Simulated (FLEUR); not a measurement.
# MnSe: cost and accuracy of the basis cutoff, part 2 of 4

Aim: see how far the moments and order energies of MnSe move with the basis cutoff, and what each rung costs.

FLEUR MaX-R8.1; PBE with U = 3.2 eV on Mn d; all-electron FLAPW, Dirac cores, scalar-relativistic bands.

So far, largest spin moment in the muffin-tin sphere (μB): step 2 (rung 1 (Kmax 2.16 1/bohr), start ferro +) 3.99; step 3 (rung 1 (Kmax 2.16 1/bohr), start antiferro q=(0,0,1/2) +-) 3.83.

The database entry behind the starting cell is an old determination (1938), so it need not match the best structure at ambient conditions.

### Step 4. Rung 2 (Kmax 2.7 1/bohr), start ferro +

The k list default-1 (kpts.xml, not shown) is a Γ-centred 6×6×6 mesh.

File inp.xml:

```
<?xml version="1.0" encoding="UTF-8" standalone="no"?>
<fleurInput fleurInputVersion="0.39">
   <comment>
      MnSe
   </comment>
   <calculationSetup>
      <cutoffs Kmax="2.7" Gmax="8.1" GmaxXC="8.1" numbands="0"/>
      <scfLoop itmax="130" minDistance="0.0001" maxIterBroyd="15" imix="Anderson" alpha="0.05" precondParam="0.0" spinf="2.0" sdNocoIR="T"/>
      <coreElectrons ctail="T" frcor="F" kcrel="0" coretail_lmax="0"/>
      <xcFunctional name="pbe" relativisticCorrections="F"/>
      <magnetism jspins="2"/>
      <soc l_soc="F" theta="0.0" phi="0.0" spav="F"/>
      <expertModes spex="0" secvar="F"/>
      <geometryOptimization l_f="F" forcealpha="1.0" forcemix="BFGS" epsdisp="0.00001" epsforce="0.00001"/>
      <ldaU l_linMix="F" mixParam="0.05" spinf="1.0"/>
   </calculationSetup>
   <cell>
      <bzIntegration valenceElectrons="31.0" mode="hist" fermiSmearingEnergy="0.00183747">
         <kPointListSelection listName="default-1"/>
         <xi:include xmlns:xi="http://www.w3.org/2001/XInclude" href="kpts.xml"> </xi:include>
      </bzIntegration>
      <xi:include xmlns:xi="http://www.w3.org/2001/XInclude" href="sym.xml"> </xi:include>
      <bulkLattice scale="1.0">
         <bravaisMatrix>
            <row-1>    0.0000000000000000     5.4991030225859996     5.4991030225859996</row-1>
            <row-2>    5.4991030225859996     0.0000000000000000     5.4991030225859996</row-2>
            <row-3>    5.4991030225859996     5.4991030225859996     0.0000000000000000</row-3>
         </bravaisMatrix>
      </bulkLattice>
   </cell>
   <atomSpecies>
      <species name="Manganese 4.500" element="Mn" atomicNumber="25">
         <mtSphere radius="2.32" gridPoints="767" logIncrement="0.016"/>
         <atomicCutoffs lmax="8" lnonsphr="6"/>
         <electronConfig flipSpins="F">
            <coreConfig>(1s1/2) (2s1/2) (2p1/2) (2p3/2)</coreConfig>
            <valenceConfig>(3s1/2) (3p1/2) (3p3/2) (4s1/2) (3d3/2) (3d5/2)</valenceConfig>
            <stateOccupation state="(3d3/2)" spinUp="1.75" spinDown="0.25"/>
            <stateOccupation state="(3d5/2)" spinUp="3.0" spinDown="0.0"/>
         </electronConfig>
         <energyParameters s="4" p="4" d="3" f="4"/>
         <ldaU l="2" U="3.2" J="0.0" l_amf="F"/>
         <lo type="SCLO" l="0" n="3" eDeriv="0"/>
         <lo type="SCLO" l="1" n="3" eDeriv="0"/>
      </species>
      <species name="Selenium (Se)" element="Se" atomicNumber="34">
         <mtSphere radius="2.32" gridPoints="767" logIncrement="0.016"/>
         <atomicCutoffs lmax="8" lnonsphr="6"/>
         <electronConfig flipSpins="F">
            <coreConfig>(1s1/2) (2s1/2) (2p1/2) (2p3/2) (3s1/2) (3p1/2) (3p3/2)</coreConfig>
            <valenceConfig>(4s1/2) (3d3/2) (3d5/2) (4p1/2) (4p3/2)</valenceConfig>
            <stateOccupation state="(4p1/2)" spinUp="0.666667" spinDown="0.666667"/>
            <stateOccupation state="(4p3/2)" spinUp="1.333333" spinDown="1.333333"/>
         </electronConfig>
         <energyParameters s="4" p="4" d="3" f="4"/>
      </species>
   </atomSpecies>
   <atomGroups>
      <atomGroup species="Manganese 4.500">
         <relPos label="                   1">.0000000000 .0000000000 .0000000000</relPos>
         <force calculate="T" relaxXYZ="TTT"/>
      </atomGroup>
      <atomGroup species="Selenium (Se)">
         <relPos label="                   2">1.000/4.000 1.000/4.000 1.000/4.000</relPos>
         <force calculate="T" relaxXYZ="TTT"/>
      </atomGroup>
   </atomGroups>
   <output dos="F" band="F" slice="F">
      <bandDOS minEnergy="-.5*Htr" maxEnergy="0.5*Htr" sigma="0.015" storeEVData="T"/>
      <plotting iplot="0" polar="F">
         <plot TwoD="T" vec1="  1.0  0.0  0.0" vec2="  0.0  1.0  0.0" vec3="  0.0  0.0  1.0" zero="  0.0  0.0  0.0" file="plot"/>
      </plotting>
      <moessbauerParams electricFieldGradient="F" isomerShift="F" coreHyperfine="F" valenceHyperfine="F"/>
   </output>
</fleurInput>
```

File crystal.txt:

```
MnSe
&input film=F cartesian=F /
0.00000000000  2.91000000000  2.91000000000
2.91000000000  0.00000000000  2.91000000000
2.91000000000  2.91000000000  0.00000000000
1.8897261246
1.0 1.0 1.0

2
25 0.00000000000  0.00000000000  0.00000000000 : 4.500
34 0.25000000000  0.25000000000  0.25000000000

&kpt div1=6 div2=6 div3=6 gamma=T /
```

Command:

```console
> OMP_NUM_THREADS=1 inpgen -f crystal.txt > inpgen.log  # inp.xml is then edited as shown
> OMP_NUM_THREADS=1 mpirun -n 4 fleur_MPI > fleur.log
```

Output:

```text
[banner, memory and clock lines left out]
Welcome to FLEUR        (www.flapw.de)
      MaX-Release 8.1          (www.max-centre.eu)

 ========== k-point set info ==========
 Selected k-point list: default-1
 k-point list type: mesh
 6 x 6 x 6
 Number of k points: 16

 [... set-up left out ...]
 no density matrix found ... skipping LDA+U
 Reset of history
 Iteration:     1   Distance:       6.10750197 me/bohr^3
 Iteration:     2   Distance:       5.61987101 me/bohr^3
 Iteration:     3   Distance:       5.11973153 me/bohr^3
 Iteration:     4   Distance:       2.74128325 me/bohr^3
[...]
[... left out ...]
            <freeEnergy value="-3588.7595342644"/>
            <extrapolationTo0K value="-3588.7595342644"/>
         </totalEnergy>
         [... left out ...]
         <ldaUDensityMatrixConvergence>
            <distance spin="1" distance="0.000001"/>
            <distance spin="2" distance="0.000002"/>
         </ldaUDensityMatrixConvergence>
         <densityConvergence units="me/bohr^3">
            <chargeDensity spin="1" distance="0.0000253213"/>
            <chargeDensity spin="2" distance="0.0000330121"/>
            <overallChargeDensity distance="0.0000371572"/>
            <spinDensity distance="0.0000456210"/>
         </densityConvergence>
      </iteration>
```

Elapsed: 9.2 s, on 4 MPI ranks of Arm Neoverse N1, shared host; peak memory 0.19 GiB.

Read from the output:

* free energy: -97655.1218 eV
* program's band gap on this mesh (in a metal only a level spacing): 0.8355 eV
* magnetization: 5 μB
* final state: ferromagnetic
* largest moment: 4.479 μB

The largest moment moves by +0.49 μB from rung 1, at 1.1 times its CPU time.

### Step 5. Rung 2 (Kmax 2.7 1/bohr), start antiferro q=(0,0,1/2) +-

The k list default-1 (kpts.xml, not shown) is a Γ-centred 6×6×3 mesh.

inp.xml, as its differences from that of step 4:

```diff
@@ -17,3 +17,3 @@
    <cell>
-      <bzIntegration valenceElectrons="31.0" mode="hist" fermiSmearingEnergy="0.00183747">
+      <bzIntegration valenceElectrons="62.0" mode="hist" fermiSmearingEnergy="0.00183747">
          <kPointListSelection listName="default-1"/>
@@ -26,3 +26,3 @@
             <row-2>    5.4991030225859996     0.0000000000000000     5.4991030225859996</row-2>
-            <row-3>    5.4991030225859996     5.4991030225859996     0.0000000000000000</row-3>
+            <row-3>   10.9982060451719992    10.9982060451719992     0.0000000000000000</row-3>
          </bravaisMatrix>
@@ -39,2 +39,16 @@
             <stateOccupation state="(3d5/2)" spinUp="3.0" spinDown="0.0"/>
+         </electronConfig>
+         <energyParameters s="4" p="4" d="3" f="4"/>
+         <ldaU l="2" U="3.2" J="0.0" l_amf="F"/>
+         <lo type="SCLO" l="0" n="3" eDeriv="0"/>
+         <lo type="SCLO" l="1" n="3" eDeriv="0"/>
+      </species>
+      <species name="Manganese -4.500" element="Mn" atomicNumber="25">
+         <mtSphere radius="2.32" gridPoints="767" logIncrement="0.016"/>
+         <atomicCutoffs lmax="8" lnonsphr="6"/>
+         <electronConfig flipSpins="F">
+            <coreConfig>(1s1/2) (2s1/2) (2p1/2) (2p3/2)</coreConfig>
+            <valenceConfig>(3s1/2) (3p1/2) (3p3/2) (4s1/2) (3d3/2) (3d5/2)</valenceConfig>
+            <stateOccupation state="(3d3/2)" spinUp="0.25" spinDown="1.75"/>
+            <stateOccupation state="(3d5/2)" spinUp="0.0" spinDown="3.0"/>
          </electronConfig>
@@ -62,4 +76,12 @@
       </atomGroup>
+      <atomGroup species="Manganese -4.500">
+         <relPos label="                   2">.0000000000 .0000000000 1.000/2.000</relPos>
+         <force calculate="T" relaxXYZ="TTT"/>
+      </atomGroup>
       <atomGroup species="Selenium (Se)">
-         <relPos label="                   2">1.000/4.000 1.000/4.000 1.000/4.000</relPos>
+         <relPos label="                   3">1.000/4.000 1.000/4.000 1.000/8.000</relPos>
+         <force calculate="T" relaxXYZ="TTT"/>
+      </atomGroup>
+      <atomGroup species="Selenium (Se)">
+         <relPos label="                   4">1.000/4.000 1.000/4.000 -3.000/8.000</relPos>
          <force calculate="T" relaxXYZ="TTT"/>
```

File crystal.txt:

```
MnSe
&input film=F cartesian=F /
0.00000000000  2.91000000000  2.91000000000
2.91000000000  0.00000000000  2.91000000000
5.82000000000  5.82000000000  0.00000000000
1.8897261246
1.0 1.0 1.0

4
25 0.00000000000  0.00000000000  0.00000000000 : 4.500
25 0.00000000000  0.00000000000  0.50000000000 : -4.500
34 0.25000000000  0.25000000000  0.12500000000
34 0.25000000000  0.25000000000  0.62500000000

&kpt div1=6 div2=6 div3=3 gamma=T /
```

Output:

```text
[banner, memory and clock lines left out]
Welcome to FLEUR        (www.flapw.de)
      MaX-Release 8.1          (www.max-centre.eu)

 ========== k-point set info ==========
 Selected k-point list: default-1
 k-point list type: mesh
 0 x 0 x 0
 Number of k points: 36

 [... set-up left out ...]
 no density matrix found ... skipping LDA+U
 Reset of history
 Iteration:     1   Distance:       5.93807583 me/bohr^3
 Iteration:     2   Distance:       5.57451761 me/bohr^3
 Iteration:     3   Distance:       5.07620535 me/bohr^3
 Iteration:     4   Distance:       2.77386363 me/bohr^3
[...]
[... left out ...]
            <freeEnergy value="-7177.5243810403"/>
            <extrapolationTo0K value="-7177.5243810403"/>
         </totalEnergy>
         [... left out ...]
         <ldaUDensityMatrixConvergence>
            <distance spin="1" distance="0.000002"/>
            <distance spin="2" distance="0.000002"/>
         </ldaUDensityMatrixConvergence>
         <densityConvergence units="me/bohr^3">
            <chargeDensity spin="1" distance="0.0000284135"/>
            <chargeDensity spin="2" distance="0.0000284087"/>
            <overallChargeDensity distance="0.0000433687"/>
            <spinDensity distance="0.0000367139"/>
         </densityConvergence>
      </iteration>
```

Elapsed: 44 s, on 4 MPI ranks; peak memory 0.4 GiB.

Numbers from this step:

```yaml
free_energy: -195310.3882 eV
program_s_band_gap_on_this_mesh_in_a_metal_only_a_level_spacing: 1.865 eV
magnetization: 0 μB
final_state: antiferromagnetic
largest_moment: 4.401 μB
```

This start lies -72.3 meV a seeded atom from the first, a change of +63.1 meV since rung 1; its largest moment is 4.40 μB.

### Step 6. Rung 3 (Kmax 3.24 1/bohr), start ferro +

The k list default-1 (kpts.xml, not shown) is a Γ-centred 6×6×6 mesh.

inp.xml, as its differences from that of step 5:

```diff
@@ -6,3 +6,3 @@
    <calculationSetup>
-      <cutoffs Kmax="2.7" Gmax="8.1" GmaxXC="8.1" numbands="0"/>
+      <cutoffs Kmax="3.24" Gmax="9.7" GmaxXC="9.7" numbands="0"/>
       <scfLoop itmax="130" minDistance="0.0001" maxIterBroyd="15" imix="Anderson" alpha="0.05" precondParam="0.0" spinf="2.0" sdNocoIR="T"/>
@@ -17,3 +17,3 @@
    <cell>
-      <bzIntegration valenceElectrons="62.0" mode="hist" fermiSmearingEnergy="0.00183747">
+      <bzIntegration valenceElectrons="31.0" mode="hist" fermiSmearingEnergy="0.00183747">
          <kPointListSelection listName="default-1"/>
@@ -26,3 +26,3 @@
             <row-2>    5.4991030225859996     0.0000000000000000     5.4991030225859996</row-2>
-            <row-3>   10.9982060451719992    10.9982060451719992     0.0000000000000000</row-3>
+            <row-3>    5.4991030225859996     5.4991030225859996     0.0000000000000000</row-3>
          </bravaisMatrix>
@@ -39,16 +39,2 @@
             <stateOccupation state="(3d5/2)" spinUp="3.0" spinDown="0.0"/>
-         </electronConfig>
-         <energyParameters s="4" p="4" d="3" f="4"/>
-         <ldaU l="2" U="3.2" J="0.0" l_amf="F"/>
-         <lo type="SCLO" l="0" n="3" eDeriv="0"/>
-         <lo type="SCLO" l="1" n="3" eDeriv="0"/>
-      </species>
-      <species name="Manganese -4.500" element="Mn" atomicNumber="25">
-         <mtSphere radius="2.32" gridPoints="767" logIncrement="0.016"/>
-         <atomicCutoffs lmax="8" lnonsphr="6"/>
-         <electronConfig flipSpins="F">
-            <coreConfig>(1s1/2) (2s1/2) (2p1/2) (2p3/2)</coreConfig>
-            <valenceConfig>(3s1/2) (3p1/2) (3p3/2) (4s1/2) (3d3/2) (3d5/2)</valenceConfig>
-            <stateOccupation state="(3d3/2)" spinUp="0.25" spinDown="1.75"/>
-            <stateOccupation state="(3d5/2)" spinUp="0.0" spinDown="3.0"/>
          </electronConfig>
@@ -76,12 +62,4 @@
       </atomGroup>
-      <atomGroup species="Manganese -4.500">
-         <relPos label="                   2">.0000000000 .0000000000 1.000/2.000</relPos>
-         <force calculate="T" relaxXYZ="TTT"/>
-      </atomGroup>
       <atomGroup species="Selenium (Se)">
-         <relPos label="                   3">1.000/4.000 1.000/4.000 1.000/8.000</relPos>
-         <force calculate="T" relaxXYZ="TTT"/>
-      </atomGroup>
-      <atomGroup species="Selenium (Se)">
-         <relPos label="                   4">1.000/4.000 1.000/4.000 -3.000/8.000</relPos>
+         <relPos label="                   2">1.000/4.000 1.000/4.000 1.000/4.000</relPos>
          <force calculate="T" relaxXYZ="TTT"/>
```

File crystal.txt:

```
MnSe
&input film=F cartesian=F /
0.00000000000  2.91000000000  2.91000000000
2.91000000000  0.00000000000  2.91000000000
2.91000000000  2.91000000000  0.00000000000
1.8897261246
1.0 1.0 1.0

2
25 0.00000000000  0.00000000000  0.00000000000 : 4.500
34 0.25000000000  0.25000000000  0.25000000000

&kpt div1=6 div2=6 div3=6 gamma=T /
```

Output:

```text
[banner, memory and clock lines left out]
Welcome to FLEUR        (www.flapw.de)
      MaX-Release 8.1          (www.max-centre.eu)

 ========== k-point set info ==========
 Selected k-point list: default-1
 k-point list type: mesh
 6 x 6 x 6
 Number of k points: 16

 [... set-up left out ...]
 no density matrix found ... skipping LDA+U
 Reset of history
 Iteration:     1   Distance:       4.99950877 me/bohr^3
 Iteration:     2   Distance:       5.18869624 me/bohr^3
 Iteration:     3   Distance:       4.91487971 me/bohr^3
 Iteration:     4   Distance:       1.92180610 me/bohr^3
[...]
[... left out ...]
            <freeEnergy value="-3588.8540004251"/>
            <extrapolationTo0K value="-3588.8540004251"/>
         </totalEnergy>
         [... left out ...]
         <ldaUDensityMatrixConvergence>
            <distance spin="1" distance="0.000000"/>
            <distance spin="2" distance="0.000001"/>
         </ldaUDensityMatrixConvergence>
         <densityConvergence units="me/bohr^3">
            <chargeDensity spin="1" distance="0.0000217940"/>
            <chargeDensity spin="2" distance="0.0000277122"/>
            <overallChargeDensity distance="0.0000367666"/>
            <spinDensity distance="0.0000336764"/>
         </densityConvergence>
      </iteration>
```

Elapsed: 13 s, on 4 MPI ranks; peak memory 0.2 GiB.

This step gave:

```
free energy                                                       : -97657.6924 eV
program's band gap on this mesh (in a metal only a level spacing) : 0.8174 eV
magnetization                                                     : 5 μB
final state                                                       : ferromagnetic
largest moment                                                    : 4.554 μB
```

The largest moment moves by +0.08 μB from rung 2, at 1.4 times its CPU time.

### Step 7. Rung 3 (Kmax 3.24 1/bohr), start antiferro q=(0,0,1/2) +-

The k list default-1 (kpts.xml, not shown) is a Γ-centred 6×6×3 mesh.

inp.xml, as its differences from that of step 6:

```diff
@@ -17,3 +17,3 @@
    <cell>
-      <bzIntegration valenceElectrons="31.0" mode="hist" fermiSmearingEnergy="0.00183747">
+      <bzIntegration valenceElectrons="62.0" mode="hist" fermiSmearingEnergy="0.00183747">
          <kPointListSelection listName="default-1"/>
@@ -26,3 +26,3 @@
             <row-2>    5.4991030225859996     0.0000000000000000     5.4991030225859996</row-2>
-            <row-3>    5.4991030225859996     5.4991030225859996     0.0000000000000000</row-3>
+            <row-3>   10.9982060451719992    10.9982060451719992     0.0000000000000000</row-3>
          </bravaisMatrix>
@@ -39,2 +39,16 @@
             <stateOccupation state="(3d5/2)" spinUp="3.0" spinDown="0.0"/>
+         </electronConfig>
+         <energyParameters s="4" p="4" d="3" f="4"/>
+         <ldaU l="2" U="3.2" J="0.0" l_amf="F"/>
+         <lo type="SCLO" l="0" n="3" eDeriv="0"/>
+         <lo type="SCLO" l="1" n="3" eDeriv="0"/>
+      </species>
+      <species name="Manganese -4.500" element="Mn" atomicNumber="25">
+         <mtSphere radius="2.32" gridPoints="767" logIncrement="0.016"/>
+         <atomicCutoffs lmax="8" lnonsphr="6"/>
+         <electronConfig flipSpins="F">
+            <coreConfig>(1s1/2) (2s1/2) (2p1/2) (2p3/2)</coreConfig>
+            <valenceConfig>(3s1/2) (3p1/2) (3p3/2) (4s1/2) (3d3/2) (3d5/2)</valenceConfig>
+            <stateOccupation state="(3d3/2)" spinUp="0.25" spinDown="1.75"/>
+            <stateOccupation state="(3d5/2)" spinUp="0.0" spinDown="3.0"/>
          </electronConfig>
@@ -62,4 +76,12 @@
       </atomGroup>
+      <atomGroup species="Manganese -4.500">
+         <relPos label="                   2">.0000000000 .0000000000 1.000/2.000</relPos>
+         <force calculate="T" relaxXYZ="TTT"/>
+      </atomGroup>
       <atomGroup species="Selenium (Se)">
-         <relPos label="                   2">1.000/4.000 1.000/4.000 1.000/4.000</relPos>
+         <relPos label="                   3">1.000/4.000 1.000/4.000 1.000/8.000</relPos>
+         <force calculate="T" relaxXYZ="TTT"/>
+      </atomGroup>
+      <atomGroup species="Selenium (Se)">
+         <relPos label="                   4">1.000/4.000 1.000/4.000 -3.000/8.000</relPos>
          <force calculate="T" relaxXYZ="TTT"/>
```

File crystal.txt:

```
MnSe
&input film=F cartesian=F /
0.00000000000  2.91000000000  2.91000000000
2.91000000000  0.00000000000  2.91000000000
5.82000000000  5.82000000000  0.00000000000
1.8897261246
1.0 1.0 1.0

4
25 0.00000000000  0.00000000000  0.00000000000 : 4.500
25 0.00000000000  0.00000000000  0.50000000000 : -4.500
34 0.25000000000  0.25000000000  0.12500000000
34 0.25000000000  0.25000000000  0.62500000000

&kpt div1=6 div2=6 div3=3 gamma=T /
```

Output:

```text
[banner, memory and clock lines left out]
Welcome to FLEUR        (www.flapw.de)
      MaX-Release 8.1          (www.max-centre.eu)

 ========== k-point set info ==========
 Selected k-point list: default-1
 k-point list type: mesh
 0 x 0 x 0
 Number of k points: 36

 [... set-up left out ...]
 no density matrix found ... skipping LDA+U
 Reset of history
 Iteration:     1   Distance:       4.92326980 me/bohr^3
 Iteration:     2   Distance:       4.90115927 me/bohr^3
 Iteration:     3   Distance:       4.57880734 me/bohr^3
 Iteration:     4   Distance:       1.87242906 me/bohr^3
[...]
[... left out ...]
            <freeEnergy value="-7177.7132446062"/>
            <extrapolationTo0K value="-7177.7132446062"/>
         </totalEnergy>
         [... left out ...]
         <ldaUDensityMatrixConvergence>
            <distance spin="1" distance="0.000001"/>
            <distance spin="2" distance="0.000001"/>
         </ldaUDensityMatrixConvergence>
         <densityConvergence units="me/bohr^3">
            <chargeDensity spin="1" distance="0.0000234774"/>
            <chargeDensity spin="2" distance="0.0000226644"/>
            <overallChargeDensity distance="0.0000373032"/>
            <spinDensity distance="0.0000271700"/>
         </densityConvergence>
      </iteration>
```

The job ended after 95 s (4 MPI ranks; peak memory 0.44 GiB).

This step gave:

| Item | Value |
| --- | --- |
| free energy | -195315.5275 eV |
| program's band gap on this mesh (in a metal only a level spacing) | 1.807 eV |
| magnetization | 0 μB |
| final state | antiferromagnetic |
| largest moment | 4.484 μB |

This start lies -71.3 meV a seeded atom from the first, a change of +0.9 meV since rung 2; its largest moment is 4.48 μB.

(Continued in part 3 of 4.)

[Logs and program files are shortened in this print: banners, set-up blocks, solver, clock and traceback lines can be left out without a mark of their own.]

[Logs are printed without paths, hosts, clocks, repeated set-up lines and the standing remarks that a program may print on its own settings, such as how far it seeks lower states.]

[Hosts, paths, dates, database ids (printed as entryN), source tags and the programs' standing remarks are cut or masked in the printed files.]

[Where a cell is said to come from a database of computed structures, the database is the Materials Project.]
